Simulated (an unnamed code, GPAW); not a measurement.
# Accuracy in the optics of NaTaS2 (model structure), part 2 of 2

How far do the settings move the optical read-outs of NaTaS2 (model structure)? The cell was made here by substitution or stacking, whether or not such a phase is known. It was built so: All Li replaced by Na and V replaced by Ta in the P-3m1 structure of LiVS2. The cell is first relaxed with the unnamed code.

GPAW 26.7.0; DFT, LDA, plane-wave PAW (GPAW data sets), scalar-relativistic, RPA, optical limit.

So far. Step 5 (Dielectric function, RPA): The Im ε (E ∥ x) has a distinct peak at 5.82 eV.  Step 6 (Broadening, 0.5 eV): The centre of weight of the strongest loss peak stays at 20.7 eV.

## (7) Carrier damping, 0.4 eV (continued)

The runs together. Table of Im ε by photon energy; read off at these points:

| photon energy (eV) | base run | carrier damping, 0.4 eV |
| --- | --- | --- |
| 1.00 | 22.4 | - |
| 1.50 | 7.50 | 9.45 |
| 2.00 | 4.64 | 5.56 |
| 2.50 | 4.11 | 4.61 |
| 3.00 | 3.29 | 3.58 |
| 3.50 | 2.51 | 2.70 |
| 4.00 | 3.29 | 3.42 |
| 4.50 | 4.26 | 4.35 |
| 5.00 | 5.87 | 5.94 |
| 5.50 | 7.48 | 7.53 |
| 5.82 | 7.89 | 7.93 |
| 6.00 | 7.50 | 7.54 |
| 6.50 | 7.69 | 7.72 |
| 7.00 | 7.11 | 7.14 |
| 7.50 | 5.97 | 5.99 |
| 8.00 | 4.74 | 4.75 |
| 8.50 | 4.10 | 4.12 |
| 9.00 | 3.95 | 3.96 |
| 9.50 | 3.55 | 3.56 |
| 10.00 | 3.51 | 3.52 |
| 10.50 | 2.78 | 2.79 |
| 11.00 | 2.17 | 2.18 |
| 11.50 | 1.94 | 1.94 |
| 12.00 | 2.03 | 2.03 |
| 12.50 | 1.78 | 1.78 |
| 13.00 | 1.60 | 1.60 |
| 13.50 | 1.45 | 1.45 |
| 14.00 | 1.33 | 1.33 |
| 14.50 | 1.44 | 1.44 |
| 15.00 | 1.29 | 1.29 |
| 15.50 | 1.20 | 1.20 |
| 16.00 | 1.15 | 1.15 |
| 16.50 | 1.01 | 1.01 |
| 17.00 | 0.801 | 0.803 |
| 17.50 | 0.739 | 0.741 |
| 18.00 | 0.672 | 0.674 |
| 18.50 | 0.574 | 0.575 |
| 19.00 | 0.490 | 0.491 |
| 19.50 | 0.448 | 0.449 |
| 20.00 | 0.437 | 0.438 |
| 20.50 | 0.377 | 0.378 |
| 21.00 | 0.388 | 0.389 |
| 21.50 | 0.356 | 0.357 |
| 22.00 | 0.319 | 0.320 |
| 22.50 | 0.274 | 0.275 |
| 23.00 | 0.275 | 0.275 |
| 23.50 | 0.276 | 0.277 |
| 24.00 | 0.257 | 0.257 |
| 24.50 | 0.223 | 0.224 |
| 25.00 | 0.215 | 0.215 |
| 25.50 | 0.203 | 0.204 |

The centre of weight of the strongest loss peak stays at 20.7 eV.

## (8) ALDA kernel

The adiabatic LDA kernel adds short-range exchange and correlation to the response; in crystals it binds no excitons.

This step: DFT, LDA, plane-wave PAW (GPAW data sets), scalar-relativistic, linear-response TDDFT with the ALDA kernel, optical limit (GPAW 26.7.0).

df.py reads:

```python
from gpaw.response.df import DielectricFunction

df = DielectricFunction('full.gpw', frequencies={'type': 'nonlinear', 'domega0': 0.03, 'omega2': 8},
                        ecut=30,
                        eta=0.15,
                        nbands=50,
                        rate=0.2,
                        txt='df.txt')
for direction in ['x']:
    df.get_dielectric_function(xc='ALDA', direction=direction, filename=f'df_{direction}.csv')
```

Launch:

```sh
$ OMP_NUM_THREADS=1 python df.py
```

Numbers of over 12 decimals in the logs are rounded to 6 here.

The log of the run:

```text
Using integrator: PointIntegrator
NonLinearFrequencyDescriptor(from 0.000 to 98.221 eV, 539 points)
Nonperiodic BCs:  [False False False]
Using integrator: PointIntegrator
NonLinearFrequencyDescriptor(from 0.000 to 98.221 eV, 539 points)
Nonperiodic BCs:  [False False False]
Using integrator: PointIntegrator

Calculating chi0 body with:
    Ground state adapter containing:
    Number of spins: 1
    Number of kpoints: 864
    Number of irreducible kpoints: 436
    Number of completely occupied states: 15
    Number of partially occupied states: 18

[...]
Integral kind: spectral function wings

Calculating drude chi0 with:
    Number of frequency points:539
    Plasma frequency decay rate: 0.2 eV

    Ground state adapter containing:
    Number of spins: 1
    Number of kpoints: 864
    Number of irreducible kpoints: 436
    Number of completely occupied states: 15
    Number of partially occupied states: 18

Symmetries of q_c:
    Direct symmetries (Uq -> q): 2
    Indirect symmetries (TUq -> q): 0
In total 2 allowed symmetries.

436 groups of equivalent kpoints. 49.537037% reduction.

Integral kind: intraband
Plasma frequency:
[[4.6 +0.j 0.01-0.j 0.  +0.j]
 [0.01-0.j 4.6 -0.j 0.  +0.j]
 [0.  +0.j 0.  +0.j 1.91+0.j]]
```

This step gave:

- centre of weight of the strongest loss peak in the window: 20.76 eV

The runs together. Im ε against photon energy; read off at these points:

| photon energy (eV) | base run | ALDA kernel |
| --- | --- | --- |
| 1.0 | 22.4 | 22.4 |
| 2.0 | 4.64 | 4.66 |
| 3.0 | 3.29 | 3.29 |
| 4.0 | 3.29 | 3.31 |
| 5.0 | 5.87 | 5.95 |
| 5.8 | 7.86 | 8.10 |
| 6.0 | 7.50 | 7.73 |
| 7.0 | 7.11 | 7.25 |
| 8.0 | 4.74 | 4.83 |
| 9.0 | 3.95 | 4.09 |
| 10.0 | 3.51 | 3.69 |
| 11.0 | 2.17 | 2.34 |
| 12.0 | 2.03 | 2.21 |
| 13.0 | 1.60 | 1.70 |
| 14.0 | 1.33 | 1.44 |
| 15.0 | 1.29 | 1.32 |
| 16.0 | 1.15 | 1.15 |
| 17.0 | 0.801 | 0.788 |
| 18.0 | 0.672 | 0.614 |
| 19.0 | 0.490 | 0.445 |
| 20.0 | 0.437 | 0.391 |
| 21.0 | 0.388 | 0.351 |
| 22.0 | 0.319 | 0.267 |
| 23.0 | 0.275 | 0.240 |
| 24.0 | 0.257 | 0.209 |
| 25.0 | 0.215 | 0.170 |

The centre of weight of the strongest loss peak goes from 20.7 to 20.8 eV.

## (9) The ladder

Results by setting:

| no. | run | centre of weight of the strongest loss peak in the window (eV) |
| --- | --- | --- |
| 1 | dielectric function, RPA | 20.70 |
| 2 | broadening, 0.5 eV | 20.72 |
| 3 | carrier damping, 0.4 eV | 20.71 |
| 4 | ALDA kernel | 20.76 |

## (10) Results

| Property | Result |
| --- | --- |
| centre of weight of the strongest loss peak in the window, first axis | 20.7 eV |

What this shows: The centre of weight of the loss peak changes by under 1 % in “ALDA kernel”, “broadening, 0.5 eV” and “carrier damping, 0.4 eV”. The carriers' damping of 0.2 eV is typed, not computed; it shapes the response at the lowest energies. The run has no spin polarisation; magnetic order or correlation, untested here, could change the spectrum. Spin-orbit coupling is left out although heavy atoms are present. The curves end at 26 eV, about where the summed bands run out. In this version of GPAW the matrix elements of the optical limit are incomplete, which can lower ε − 1 by up to a tenth where first-row anions or d states rule, and shift it by more in d metals. GPAW's carrier term has the form −ωp²/(ω + i·rate)², which damps like twice the rate and fails at low energy, so the curves leave the lowest energies out. In the base run the sum runs over mesh points 0.18 Å⁻¹ apart with no interpolation, so peaks are partly noise of the mesh, and the Drude plasma energy, a sum over the Fermi surface, isn't converged.

[Machine, clock and banner lines and Python warnings are left out of the logs.]

[Logs are printed without paths, hosts, clocks, repeated set-up lines and the standing remarks that a program may print on its own settings, such as how far it seeks lower states.]

[Hosts, paths, dates, database ids (printed as entryN), source tags and the programs' standing remarks are cut or masked in the printed files.]
